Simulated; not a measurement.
TiS2 (P-3m1): Drude plasma energy along x against volume

The cell of TiS2 (P-3m1) is scaled evenly and the response computed anew at each volume, on one mesh. The atoms keep their fractional positions. x, y and z are the Cartesian axes of the input cell.

Symmetry: P-3m1, No. 164, trigonal system. Conventional cell: a = 3.412 Å, b = 3.412 Å, c = 5.695 Å, α = 90.00°, β = 90.00°, γ = 120.00°. Ti on site a has 6 S at 2.43 Å as nearest neighbours. S on site d has 3 Ti at 2.43 Å as nearest neighbours.

Method: PBE, independent particles, k-mesh 12×12×5 with interpolation inside its cells, Gaussian parameter 0.1 eV.

Launch of the response step: `dft run input.yaml --threads 4 --pin off --max-ram 8192MiB --backend cpu --events-out ev --progress --plain --runs-dir out`. The series took 15.4 min in all, on 4 threads of Intel(R) Xeon(R) Processor @ 2.50GHz (Skylake/Cascade Lake), with other jobs on the host.

```
V/V₀  V (Å³, primitive cell)  Drude plasma energy along x (eV)
0.94                   53.97                                 ?
0.96                   55.12                             1.477
0.98                   56.27                             1.332
1.00                   57.42                             1.200
1.02                   58.57                             1.083
1.04                   59.71                             0.978
1.06                   60.86                             0.887
```

For small changes the quantity should be close to linear in ln V.

Working, on the rows shown:

| x = ln(V/V₀) | y = Drude plasma energy along x |
| --- | --- |
| -0.040822 | 1.477 |
| -0.0202027 | 1.332 |
| 0 | 1.2 |
| 0.0198026 | 1.083 |
| 0.0392207 | 0.978 |
| 0.0582689 | 0.887 |

Means: x̄ = 0.0093779, ȳ = 1.1595. Σ(x − x̄)(y − ȳ) = -0.04096, Σ(x − x̄)² = 0.006873. Slope = -0.04096 / 0.006873 = -5.96; intercept = ȳ − slope · x̄ = 1.2154. The line misses the rows shown by at most 0.019 eV.

Predict the last column of the withheld row from the fit.

At x = -0.061875 the line gives y = 1.5841 eV. The run gave 1.635 eV, so the extrapolation is off by 0.051 eV, 7 % of the range in the table. Beyond its data the fit drifts from the curve.

Between the rows on either side of x = 0 the slope is (1.083 − 1.332) / (0.019803 − (-0.020203)) = -6.224. So d ln ωp/d ln V = -5.19; free electrons would give −0.50. The cell comes from an older database entry, whose edges can be off by a per cent or so. The values come from a sum over the points of one k-mesh and carry its error, which is largest for Fermi-surface quantities.

[Logs are printed without paths, hosts, clocks, repeated set-up lines and the standing remarks that a program may print on its own settings, such as how far it seeks lower states.]
